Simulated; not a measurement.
# Collinear magnetic orders of FeSi

A self-consistent run ends on one state, which hangs on the start. Several orders of FeSi are therefore started and their energies compared.

Calculated with an electronic-structure code; PBE; plane-wave spin-polarised DFT, collinear, default PAW files, self-consistent single point.

Report form: the programs' logs are mostly left out.

The database entry behind the starting cell differs from later determinations by our own check (an axis about 1.4 % long against later determinations), so it need not match the best structure at ambient conditions.

### 1. Set-up

It takes space group P2_13 (No. 198, cubic). The conventional cell has a = 4.551 Å, b = 4.551 Å, c = 4.551 Å, α = 90.00°, β = 90.00°, γ = 90.00°. Fe has 7 Si at 2.32 to 2.55 Å nearest. Nearest to Si lie 7 Fe at 2.32 to 2.55 Å. Farther neighbours are not listed.

As a file:

```cif
data_structure
_symmetry_space_group_name_H-M 'P2_13'
_symmetry_Int_Tables_number 198
_cell_length_a 4.5507
_cell_length_b 4.5507
_cell_length_c 4.5507
_cell_angle_alpha 90.000
_cell_angle_beta 90.000
_cell_angle_gamma 90.000
_cell_volume 94.24
loop_
_atom_site_label
_atom_site_type_symbol
_atom_site_symmetry_multiplicity
_atom_site_Wyckoff_symbol
_atom_site_fract_x
_atom_site_fract_y
_atom_site_fract_z
_atom_site_occupancy
Fe1 Fe 4 a 0.13652 0.13652 0.13652 1
Si1 Si 4 a 0.84240 0.84240 0.84240 1
```

### 2. Run 1 (ferro ++++)

A self-consistent run from these starting moments shows which magnetic state they lead to.

All moments start parallel, the simplest order.

Input file input.yaml:

```yaml
crystal:
  lattice:
    - [4.5507, 0.0, 0.0]
    - [0.0, 4.5507, 0.0]
    - [0.0, 0.0, 4.5507]
  atoms:
    - { symbol: Fe, position: [0.13652, 0.13652, 0.13652], spin: 2.8 }
    - { symbol: Fe, position: [0.36348, 0.86348, 0.63652], spin: 2.8 }
    - { symbol: Fe, position: [0.63652, 0.36348, 0.86348], spin: 2.8 }
    - { symbol: Fe, position: [0.86348, 0.63652, 0.36348], spin: 2.8 }
    - { symbol: Si, position: [0.8424, 0.8424, 0.8424] }
    - { symbol: Si, position: [0.6576, 0.1576, 0.3424] }
    - { symbol: Si, position: [0.3424, 0.6576, 0.1576] }
    - { symbol: Si, position: [0.1576, 0.3424, 0.6576] }
magnetization:
  spin_polarized: true
kpoints:
  mp_grid: { grid: [10, 10, 10] }
hamiltonian:
  xc: pbe
scf:
  occupations: { method: fermi_dirac, width: 0.15 }
  lower_state_search: "off"
checkpoint:
  write: ground.run
  compress: false
  write_wavefunctions: false
  write_every: 100000
```

Started as:

```console
$ dft run input.yaml --threads 4 --pin off --max-ram 8192MiB --backend cpu --events-out ev --progress --plain --runs-dir out
```

Elapsed: 46 s, on 4 threads of Arm Neoverse V1, shared host; peak memory 0.77 GiB.

Site moment by atom:

```csv
atom,site moment (μB)
Fe1,0.629
Fe2,0.629
Fe3,0.629
Fe4,0.629
Si5,-0.032
Si6,-0.032
Si7,-0.032
Si8,-0.032
```

The run ends ferromagnetic, with moments up to 0.629 μB.

### 3. Order 2, typed as antiferro ++−−

Opposed moments come next; the k mesh has the same density, so that energies compare.

Edit input.yaml of step 2 so:

```diff
@@ -8,4 +8,4 @@
     - { symbol: Fe, position: [0.36348, 0.86348, 0.63652], spin: 2.8 }
-    - { symbol: Fe, position: [0.63652, 0.36348, 0.86348], spin: 2.8 }
-    - { symbol: Fe, position: [0.86348, 0.63652, 0.36348], spin: 2.8 }
+    - { symbol: Fe, position: [0.63652, 0.36348, 0.86348], spin: -2.8 }
+    - { symbol: Fe, position: [0.86348, 0.63652, 0.36348], spin: -2.8 }
     - { symbol: Si, position: [0.8424, 0.8424, 0.8424] }
```

Run time: 4.6 min. Hardware: 4 threads; peak memory 2.2 GiB; 18 min of CPU time.

The site moment vanishes on all atoms.

The run ends non-magnetic by the rule used here (no moment over 0.15 μB; the largest is 0.000), 0.987 meV an atom above the first run in free energy.

### 4. Order 3, typed as antiferro q=(1/2,1/2,1/2) +−+−+−+−

Wavevectors q are in fractions of the reciprocal vectors of the first cell as typed.

This order needs a doubled cell of 16 atoms.

Input file input.yaml:

```yaml
crystal:
  lattice:
    - [9.1014, 0.0, 0.0]
    - [4.5507, 4.5507, 0.0]
    - [4.5507, 0.0, 4.5507]
  atoms:
    - { symbol: Fe, position: [0.93174, 0.13652, 0.13652], spin: 2.8 }
    - { symbol: Fe, position: [0.43174, 0.13652, 0.13652], spin: -2.8 }
    - { symbol: Fe, position: [0.43174, 0.86348, 0.63652], spin: 2.8 }
    - { symbol: Fe, position: [0.93174, 0.86348, 0.63652], spin: -2.8 }
    - { symbol: Fe, position: [0.70478, 0.36348, 0.86348], spin: 2.8 }
    - { symbol: Fe, position: [0.20478, 0.36348, 0.86348], spin: -2.8 }
    - { symbol: Fe, position: [0.93174, 0.63652, 0.36348], spin: 2.8 }
    - { symbol: Fe, position: [0.43174, 0.63652, 0.36348], spin: -2.8 }
    - { symbol: Si, position: [0.5788, 0.8424, 0.8424] }
    - { symbol: Si, position: [0.0788, 0.8424, 0.8424] }
    - { symbol: Si, position: [0.0788, 0.1576, 0.3424] }
    - { symbol: Si, position: [0.5788, 0.1576, 0.3424] }
    - { symbol: Si, position: [0.7636, 0.6576, 0.1576] }
    - { symbol: Si, position: [0.2636, 0.6576, 0.1576] }
    - { symbol: Si, position: [0.5788, 0.3424, 0.6576] }
    - { symbol: Si, position: [0.0788, 0.3424, 0.6576] }
magnetization:
  spin_polarized: true
kpoints:
  mp_grid: { grid: [5, 10, 10] }
hamiltonian:
  xc: pbe
scf:
  occupations: { method: fermi_dirac, width: 0.15 }
  lower_state_search: "off"
checkpoint:
  write: ground.run
  compress: false
  write_wavefunctions: false
  write_every: 100000
```

Wall time 3.3 min (4 threads); peak memory 2.2 GiB; 13 min of CPU time.

The site moment vanishes on all atoms.

The run ends non-magnetic by the rule used here (no moment over 0.15 μB; the largest is 0.000), 1.03 meV an atom above the first run in free energy.

### 5. Start 4: antiferro q=(0,1/2,1/2) +−+−+−−+

The cell is doubled to 16 atoms to hold this order.

This run holds the same structure in another cell (a 9.101 → 4.551 Å, b 6.436 → 9.101 Å, α 60.0 → 45.0°, β 45.0 → 90.0°, γ 45.0 → 90.0°).

Input file input.yaml:

```yaml
crystal:
  lattice:
    - [4.5507, 0.0, 0.0]
    - [0.0, 9.1014, 0.0]
    - [0.0, 4.5507, 4.5507]
  atoms:
    - { symbol: Fe, position: [0.13652, 0.0, 0.13652], spin: 2.8 }
    - { symbol: Fe, position: [0.13652, 0.5, 0.13652], spin: -2.8 }
    - { symbol: Fe, position: [0.36348, 0.11348, 0.63652], spin: 2.8 }
    - { symbol: Fe, position: [0.36348, 0.61348, 0.63652], spin: -2.8 }
    - { symbol: Fe, position: [0.63652, 0.75, 0.86348], spin: 2.8 }
    - { symbol: Fe, position: [0.63652, 0.25, 0.86348], spin: -2.8 }
    - { symbol: Fe, position: [0.86348, 0.13652, 0.36348], spin: -2.8 }
    - { symbol: Fe, position: [0.86348, 0.63652, 0.36348], spin: 2.8 }
    - { symbol: Si, position: [0.8424, 0.0, 0.8424] }
    - { symbol: Si, position: [0.8424, 0.5, 0.8424] }
    - { symbol: Si, position: [0.6576, 0.9076, 0.3424] }
    - { symbol: Si, position: [0.6576, 0.4076, 0.3424] }
    - { symbol: Si, position: [0.3424, 0.25, 0.1576] }
    - { symbol: Si, position: [0.3424, 0.75, 0.1576] }
    - { symbol: Si, position: [0.1576, 0.8424, 0.6576] }
    - { symbol: Si, position: [0.1576, 0.3424, 0.6576] }
magnetization:
  spin_polarized: true
kpoints:
  mp_grid: { grid: [10, 5, 10] }
hamiltonian:
  xc: pbe
scf:
  occupations: { method: fermi_dirac, width: 0.15 }
  lower_state_search: "off"
checkpoint:
  write: ground.run
  compress: false
  write_wavefunctions: false
  write_every: 100000
```

Run time: 5.5 min. Hardware: 4 threads; peak memory 3.4 GiB.

Residual by cycle:

cycle, log10 residual and a bar from the least value:
```
        1        0.9 ##############################
        4        0.6 #############################
        6       -1.8 ####################
        9       -2.8 #################
       11       -4.2 ###########
       14       -2.8 #################
       16       -1.8 ####################
       19       -2.5 ##################
       21       -3.2 ###############
       24       -5.0 #########
       26       -6.2 ####
       29       -7.3
```

The run was cut off at its time limit.

After 29 cycles the residual stands at 4.5e-8.

The program's message: “Error: SIGTERM received: cancelled by the caller after 29 completed SCF iterations”

### 6. Run 5 (antiferro q=(0,0,1/2) +−+−+−+−)

The cell is doubled to 16 atoms to hold this order.

This run holds the same structure in another cell (a 9.101 → 4.551 Å, b 6.436 → 4.551 Å, c 6.436 → 9.101 Å, α 60.0 → 90.0°, β 45.0 → 90.0°, γ 45.0 → 90.0°).

Input file input.yaml:

```yaml
crystal:
  lattice:
    - [4.5507, 0.0, 0.0]
    - [0.0, 4.5507, 0.0]
    - [0.0, 0.0, 9.1014]
  atoms:
    - { symbol: Fe, position: [0.13652, 0.13652, 0.06826], spin: 2.8 }
    - { symbol: Fe, position: [0.13652, 0.13652, 0.56826], spin: -2.8 }
    - { symbol: Fe, position: [0.36348, 0.86348, 0.31826], spin: 2.8 }
    - { symbol: Fe, position: [0.36348, 0.86348, 0.81826], spin: -2.8 }
    - { symbol: Fe, position: [0.63652, 0.36348, 0.43174], spin: 2.8 }
    - { symbol: Fe, position: [0.63652, 0.36348, 0.93174], spin: -2.8 }
    - { symbol: Fe, position: [0.86348, 0.63652, 0.18174], spin: 2.8 }
    - { symbol: Fe, position: [0.86348, 0.63652, 0.68174], spin: -2.8 }
    - { symbol: Si, position: [0.8424, 0.8424, 0.4212] }
    - { symbol: Si, position: [0.8424, 0.8424, 0.9212] }
    - { symbol: Si, position: [0.6576, 0.1576, 0.1712] }
    - { symbol: Si, position: [0.6576, 0.1576, 0.6712] }
    - { symbol: Si, position: [0.3424, 0.6576, 0.0788] }
    - { symbol: Si, position: [0.3424, 0.6576, 0.5788] }
    - { symbol: Si, position: [0.1576, 0.3424, 0.3288] }
    - { symbol: Si, position: [0.1576, 0.3424, 0.8288] }
magnetization:
  spin_polarized: true
kpoints:
  mp_grid: { grid: [10, 10, 5] }
hamiltonian:
  xc: pbe
scf:
  occupations: { method: fermi_dirac, width: 0.15 }
  lower_state_search: "off"
checkpoint:
  write: ground.run
  compress: false
  write_wavefunctions: false
  write_every: 100000
```

It took 5.5 min on 4 threads; peak memory 3.4 GiB.

Residual by cycle:

cycle, log10 residual and a bar from the least value:
```
        1        0.9 ##############################
        4        0.6 #############################
        7       -2.8 #################
       10       -3.3 ################
       13       -3.0 #################
       16       -3.0 #################
       18       -1.6 #####################
       21       -3.3 ################
       24       -4.6 ###########
       27       -5.1 #########
       30       -7.2 ##
       33       -7.9
```

The run was cut off at its time limit.

After 33 cycles the residual stands at 1.4e-8.

The program's message: “Error: SIGTERM received: cancelled by the caller after 33 completed SCF iterations”

### 7. Ranking

Lowest of the starts tried; no proof of the ground state; «order kept» is no where a typed moment turned over or fell under 0.15 μB. Ranking, by row:

| typed order | final state | order kept | energy over the lowest (meV an atom) | energy (meV a magnetic atom) | largest moment (μB) | net moment (μB a cell) | atoms |
| --- | --- | --- | --- | --- | --- | --- | --- |
| ferro ++++ | ferromagnetic | yes | 0 | 0 | 0.629 | 2.282 | 8 |
| antiferro ++-- | non-magnetic | no | 0.987 | 1.975 | 0 | 0 | 8 |
| antiferro q=(1/2,1/2,1/2) +-+-+-+- | non-magnetic | no | 1.032 | 2.063 | 0 | 0 | 16 |

### 8. Outcome

```
lowest state found                : ferromagnetic (typed ferro ++++)
largest site moment in that state : 0.629 μB
net moment a cell in that state   : 2.28 μB
next state                        : non-magnetic, 1.97 meV a magnetic atom higher
```

What this shows: Of the runs that finished, the ferromagnetic state from the start «ferro ++++» lies lowest, with moments up to 0.629 μB, 2.0 meV a magnetic atom below the next, a non-magnetic state. That difference is the free energy gained by forming the moments at this smearing; at zero width it is larger. 2 of 3 starts lost or turned typed moments, so their energies belong to the state reached, not the one typed. Not in the ranking, since the run did not finish: «antiferro q=(0,1/2,1/2) +−+−+−−+» and «antiferro q=(0,0,1/2) +−+−+−+−». These are free energies at a smearing of 0.15 eV.

To bear in mind: Only free energies at a smearing of 0.15 eV are compared; with states at the Fermi level the differences shift at zero width. Only the starts of this study were tried, which is no proof of the ground state: further patterns and wavevectors are not in the ranking. The cell is a database entry; whether it is the phase that this substance takes at low temperature was not checked, so the results belong to this structure alone. The program's own search for lower states was off in the run that this rests on.

[Logs and program files are shortened in this print: banners, set-up blocks, solver, clock and traceback lines can be left out without a mark of their own.]

[Logs are printed without paths, hosts, clocks, repeated set-up lines and the standing remarks that a program may print on its own settings, such as how far it seeks lower states.]

[Hosts, paths, dates, database ids (printed as entryN), source tags and the programs' standing remarks are cut or masked in the printed files.]

[Where a cell is said to come from a database of computed structures, the database is the Materials Project.]
